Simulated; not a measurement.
# How well the gap of GaN (P6_3mc) can be computed, part 3 of 3

Aim: a best estimate of the quasiparticle gap of GaN (P6_3mc), with each correction and its cost laid out.

Density functionals, hybrids, G0W0, plane waves, PAW. Known limits of the many-body steps: not at the basis limit; no spin-orbit coupling; coarse k mesh.

So far. Step 12 (G0W0, 6×6×4 mesh, 293 empty bands, screening to 200 eV): Against the run with 6×6×4 mesh, 136 empty bands, screening to 120 eV, the gap moves by +0.014 eV. Step 13 (G0W0@PBE, 6×6×2 mesh, 136 empty bands, screening to 120 …): Against the run with 6×6×4 mesh, 136 empty bands, screening to 120 eV, the gap moves by −0.04 eV.

The database entry behind the starting cell has ideal inner coordinates that were not refined, so it need not match the best structure at ambient conditions.

In doubt: masses and optical values from hybrid runs of this build are listed as unsure (step 14), which bears on the screening that GW takes from such a start.

**14. G0W0@HSE06, 6×6×4 mesh, 136 empty bands, screening to 120 eV**

One-shot GW remembers its start. Another functional's orbitals and levels show by how much.

This step: G0W0 on HSE06, plane waves, PAW.

The input, input.yaml:

```yaml
crystal:
  lattice:
    - [3.19, 0.0, 0.0]
    - [-1.595, 2.7626210381, 0.0]
    - [0.0, 0.0, 5.189]
  atoms:
    - { symbol: Ga, position: [0.6666666667, 0.3333333333, 0.0] }
    - { symbol: Ga, position: [0.3333333333, 0.6666666667, 0.5] }
    - { symbol: "N", position: [0.6666666667, 0.3333333333, 0.375] }
    - { symbol: "N", position: [0.3333333333, 0.6666666667, 0.875] }
kpoints:
  mp_grid: { grid: [6, 6, 4] }
hamiltonian:
  xc: hse06
scf:
  occupations: { method: fixed }
gw:
  n_empty_bands: 136
  ecut_chi: 120
  qp_bands: [v2, c2]
  qp_kpoints: band_edges
  screening: { model: contour_deformation }
```

Command:

```
$ dft run input.yaml --threads 3 --pin off --max-ram 92160MiB --backend cuda --events-out ev --progress --plain --runs-dir out --devices 1 --max-vram 13GiB  # rebuilt from the run's record
```

Numbers of over 12 decimals in the logs are rounded to 6 here.

Output:

```text
GPUs: using 1 of 1 available (devices: 1).
[...]
GPU FFT provider: cuFFT
GPU libraries: cuBLAS 13.8.2, cuFFT 12.4.0, cuSOLVER 12.3.4
Crystal: 4 atoms, lattice volume = 45.729 Å³
Basis set: ecut = 420 eV, 917 PW (Γ)
Bands: 22, of which v1, the nominal top of the filled ones, is band 18 counted from 1 (17 counted from 0)
Symmetry: 12 space group operations
[...]
k-points: 21 of 144 (time reversal used)
[...]
1    19     13.2115   -11.3713    -3.6317   -15.4997  0.8266    13.7098    13.7083  root
     1    20     14.6414    -9.6682    -4.2177   -14.3392  0.8358    15.0960    15.0946  root
[...]
20    17      7.2651   -22.1515     3.0680   -18.9992  0.7977     7.1807     7.1808  root
    20    18      7.2651   -22.1515     3.0680   -18.9992  0.7977     7.1807     7.1808  root
    20    19     16.7410    -8.9461    -4.4558   -13.7977  0.8351    17.1381    17.1368  root
    20    20     16.7410    -8.9461    -4.4558   -13.7977  0.8351    17.1381    17.1368  root
[key lines of the parts left out:]
Free energy (F): -8336.817258 eV
Fermi energy:    8.861938 eV
```

The job ended after 35 s (1 × NVIDIA H100 80GB HBM3 (shared by 6 runs) with 3 threads of AMD EPYC 7R13 (Zen 3), shared host; peak memory 1.6 GiB).

This step gave:

- bands summed: 154
- RPA ε∞ on this mesh (eigenvalues): 4.548, 4.548, 4.565
- plane waves in the screening matrix: 135
- G0W0 gap on the mesh: 3.601 eV
- k of the valence top: 0, 0, 0
- k of the conduction bottom: 0, 0, 0
- starting gap on the mesh: 3.148 eV
- least direct G0W0 gap on the computed points: 3.601 eV

Against the run with 6×6×4 mesh, 136 empty bands, screening to 120 eV on PBE, the gap moves by +0.59 eV, while the start moved by +1.26 eV.

**15. G0W0@PBE, 6×6×4 mesh, 136 empty bands, screening to 120 eV, plasmon pole**

A plasmon pole stands in for the full frequency dependence of the screening; this run shows what that costs in accuracy.

This step: G0W0 on PBE, plane waves, PAW.

input.yaml, as its differences from that of step 14:

```diff
@@ -13,3 +13,3 @@
 hamiltonian:
-  xc: hse06
+  xc: pbe
 scf:
@@ -21,2 +21,2 @@
   qp_kpoints: band_edges
-  screening: { model: contour_deformation }
+  screening: { model: godby_needs }
```

Output:

```text
GPUs: using 1 of 1 available (devices: 1).
[...]
GPU FFT provider: cuFFT
GPU libraries: cuBLAS 13.8.2, cuFFT 12.4.0, cuSOLVER 12.3.4
Crystal: 4 atoms, lattice volume = 45.729 Å³
Basis set: ecut = 420 eV, 917 PW (Γ)
Bands: 22, of which v1, the nominal top of the filled ones, is band 18 counted from 1 (17 counted from 0)
Symmetry: 12 space group operations
[...]
k-points: 21 of 144 (time reversal used)
[...]
1    20     14.0378   -10.1538    -4.3944   -15.2986  0.8282    14.7905    14.7881  root
[...]
20    17      8.1992   -22.2730     3.3893   -18.2362  0.7941     7.5496     7.5517  root
    20    18      8.1992   -22.2730     3.3893   -18.2362  0.7941     7.5496     7.5517  root
    20    19     16.1062    -9.5272    -4.7125   -14.9663  0.8310    16.8353    16.8329  root
    20    20     16.1062    -9.5272    -4.7125   -14.9663  0.8310    16.8353    16.8329  root
[key lines of the parts left out:]
SCF converged after 6 iterations
Free energy (F): -8335.811409 eV
Fermi energy:    9.692075 eV
```

It took 18 s on 1 × NVIDIA H100 80GB HBM3 (shared by 6 runs) with 3 threads; peak memory 1.3 GiB.

Numbers from this step:

* bands summed: 154
* plasmon-pole fit frequency: 32.95 eV
* RPA ε∞ on this mesh (eigenvalues): 5.996, 6.040, 6.040
* plane waves in the screening matrix: 135
* G0W0 gap on the mesh: 3.003 eV
* k of the valence top: 0, 0, 0
* k of the conduction bottom: 0, 0, 0
* starting gap on the mesh: 1.889 eV
* least direct G0W0 gap on the computed points: 3.003 eV

Against the run with 6×6×4 mesh, 136 empty bands, screening to 120 eV, the gap moves by −0.004 eV.

**16. G0W0@PBE, 6×6×4 mesh, 136 empty bands, screening to 120 eV, hard PAW files**

Other atomic data (hard PAW) test the pseudisation: the cutoff goes from 420 to 1020 eV and the valence electrons from 36 to 52, which opens shells that were frozen.

input.yaml, as its differences from that of step 15:

```diff
@@ -14,2 +14,3 @@
   xc: pbe
+  pseudopotentials: { kind: paw, source: dft }
 scf:
@@ -21,2 +22,2 @@
   qp_kpoints: band_edges
-  screening: { model: godby_needs }
+  screening: { model: contour_deformation }
```

Output:

```text
GPUs: using 1 of 1 available (devices: 1).
[...]
GPU FFT provider: cuFFT
GPU libraries: cuBLAS 13.8.2, cuFFT 12.4.0, cuSOLVER 12.3.4
Crystal: 4 atoms, lattice volume = 45.729 Å³
Basis set: ecut = 1020 eV, 3393 PW (Γ)
Bands: 32, of which v1, the nominal top of the filled ones, is band 26 counted from 1 (25 counted from 0)
Symmetry: 12 space group operations
[...]
k-points: 21 of 144 (time reversal used)
[...]
1    28     15.4488   -10.1422    -4.4160   -15.2903  0.8079    16.1882    16.1810  root
[...]
20    25      9.6013   -22.2823     3.3920   -18.2472  0.7657     8.9515     8.9581  root
    20    26      9.6013   -22.2823     3.3920   -18.2472  0.7657     8.9515     8.9581  root
    20    27     17.5129    -9.5197    -4.7333   -14.9588  0.8055    18.2263    18.2186  root
    20    28     17.5129    -9.5197    -4.7333   -14.9588  0.8055    18.2263    18.2186  root
[key lines of the parts left out:]
SCF converged after 8 iterations
Free energy (F): -17597.781735 eV
Fermi energy:    11.092380 eV
```

It took 24 s on 1 × NVIDIA H100 80GB HBM3 (shared by 6 runs) with 3 threads; peak memory 1.4 GiB.

Numbers from this step:

```
bands summed                                 : 162
RPA ε∞ on this mesh (eigenvalues)            : 5.977, 6.019, 6.019
plane waves in the screening matrix          : 135
G0W0 gap on the mesh                         : 3.018 eV
k of the valence top                         : 0, 0, 0
k of the conduction bottom                   : 0, 0, 0
starting gap on the mesh                     : 1.905 eV
least direct G0W0 gap on the computed points : 3.018 eV
```

Against the run with 6×6×4 mesh, 136 empty bands, screening to 120 eV, the gap moves by +0.011 eV.

**17. G0W0@r2SCAN, 6×6×4 mesh, 136 empty bands, screening to 120 eV**

This step: G0W0 on r2SCAN, plane waves, PAW.

input.yaml, as its differences from that of step 16:

```diff
@@ -13,4 +13,3 @@
 hamiltonian:
-  xc: pbe
-  pseudopotentials: { kind: paw, source: dft }
+  xc: r2scan
 scf:
```

Output:

```text
GPUs: using 1 of 1 available (devices: 1).
[...]
GPU FFT provider: cuFFT
GPU libraries: cuBLAS 13.8.2, cuFFT 12.4.0, cuSOLVER 12.3.4
Crystal: 4 atoms, lattice volume = 45.729 Å³
Basis set: ecut = 500 eV, 1141 PW (Γ), exchange–correlation on 96×96×160 points (64 copies of the dense FFT grid, shifted against one another)
Bands: 22, of which v1, the nominal top of the filled ones, is band 18 counted from 1 (17 counted from 0)
[...]
1    20     14.3089    -9.9225    -4.3415   -14.9149  0.8200    14.9640    14.9598  root
[...]
20    17      7.8780   -22.3182     3.2848   -18.5923  0.7793     7.4345     7.4368  root
    20    18      7.8780   -22.3182     3.2848   -18.5923  0.7793     7.4345     7.4368  root
    20    19     16.4217    -9.3073    -4.6160   -14.5087  0.8181    17.0111    17.0071  root
    20    20     16.4217    -9.3073    -4.6160   -14.5087  0.8181    17.0111    17.0071  root
[key lines of the parts left out:]
SCF converged after 8 iterations
Free energy (F): -8352.768524 eV
Fermi energy:    9.415397 eV
```

The job ended after 31 s (1 × NVIDIA H100 80GB HBM3 (shared by 6 runs) with 3 threads; peak memory 1.3 GiB; 53 s of CPU time).

Numbers from this step:

```
bands summed                                 : 154
RPA ε∞ on this mesh (eigenvalues)            : 5.288, 5.299, 5.299
plane waves in the screening matrix          : 135
G0W0 gap on the mesh                         : 3.244 eV
k of the valence top                         : 0, 0, 0
k of the conduction bottom                   : 0, 0, 0
starting gap on the mesh                     : 2.304 eV
least direct G0W0 gap on the computed points : 3.244 eV
```

Against the run with 6×6×4 mesh, 136 empty bands, screening to 120 eV on HSE06, the gap moves by −0.36 eV, while the start moved by −0.84 eV.

**18. The ladder**

Times are wall times on 1 × NVIDIA H100 80GB HBM3 (shared by 6 runs) with 3 threads of AMD EPYC 7R13 (Zen 3), shared host, good to a factor of about two. G0W0 rows are gaps on the mesh, lowered by the amount that the mesh misses the start's edges, a rough step that assumes the same correction there.

| level | gap (eV) | least direct gap (eV) | time |
| --- | --- | --- | --- |
| PBE | 1.89 | 1.89 | 6.5 s |
| LDA | 1.90 | 1.90 | 3.1 s |
| PBE+SOC | 1.89 | 1.89 | 8.9 s |
| r2SCAN | 2.30 | 2.30 | 7.9 s |
| HSE06 | 3.15 | 3.15 | 16 s |
| PBE0 | 3.84 | 3.84 | 21 s |
| DDH-PBE0 | 3.20 | 3.20 | 53 s |
| G0W0@PBE (48 empty bands) | 2.87 | - | 13 s |
| G0W0@PBE (136 empty bands) | 3.01 | - | 19 s |
| G0W0@PBE (293 empty bands) | 3.02 | - | 31 s |
| G0W0@PBE (136 empty bands, 6×6×2) | 2.97 | - | 14 s |
| G0W0@HSE06 (136 empty bands) | 3.60 | - | 35 s |
| G0W0@PBE (136 empty bands, plasmon pole) | 3.00 | - | 18 s |
| G0W0@PBE (136 empty bands, hard PAW) | 3.02 | - | 24 s |
| G0W0@r2SCAN (136 empty bands) | 3.24 | - | 31 s |

**19. Adding up the best estimate**

| term | eV | running total (eV) |
| --- | --- | --- |
| G0W0 on the mesh, top rung | 3.022 | 3.022 |
| to the limit, by a line in one over the bands through the two top rungs | +0.014 | 3.036 |
| spin-orbit change, from PBE | −0.003 | 3.033 |

Changes that are not added in, each against a run with equal bands and cutoff:

| change | eV |
| --- | --- |
| the coarser 6×6×2 mesh (change of the correction alone) | −0.04 |
| start HSE06 | +0.59 |
| plasmon pole in place of full frequency | −0.004 |
| hard PAW files | +0.01 |
| start r2SCAN | +0.24 |

**20. What came out**

| Quantity | Value |
| --- | --- |
| PBE gap | 1.89 eV, direct |
| HSE06 | 3.15 eV |
| PBE0 | 3.84 eV |
| DDH-PBE0 | 3.20 eV |
| G0W0, top rung on the mesh | 3.02 eV |
| best estimate, G0W0@PBE with spin-orbit change | 3.03 eV |
| GW settings of the top rung | 6×6×4 mesh, 293 empty bands, screening to 200 eV |
| known limits | one-shot GW, static lattice |

In words: The best estimate for G0W0@PBE is 3.03 eV, direct on the mesh, against 1.89 eV at the start (both with spin-orbit coupling). The pair of rungs below gives a limit +0.08 eV away. Of the changes left open the largest, +0.59 eV, comes from starting at HSE06. Among the functionals HSE06 comes nearest: +0.11 eV from the estimate. DDH-PBE0 is about as near. That ranking leans on the start chosen for G0W0. The RPA ε∞ on the GW mesh averages 6.0 against 5.8 from perturbation theory, which takes a denser mesh of its own and holds the xc response as well. All runs took 5.6 min, 55 % of it in G0W0.

[Paths, hosts, dates, memory and timing lines, banners, echoed tables and standing remarks are left out of the program output.]

[Logs are printed without paths, hosts, clocks, repeated set-up lines and the standing remarks that a program may print on its own settings, such as how far it seeks lower states.]

[Runs of the session that timed out or met a known fault of the program may be left out.]

[Cells called generated may have been cut or substituted from an entry of the Crystallography Open Database or the Materials Project.]

[Hosts, paths, dates, database ids (printed as entryN), source tags and the programs' standing remarks are cut or masked in the printed files.]
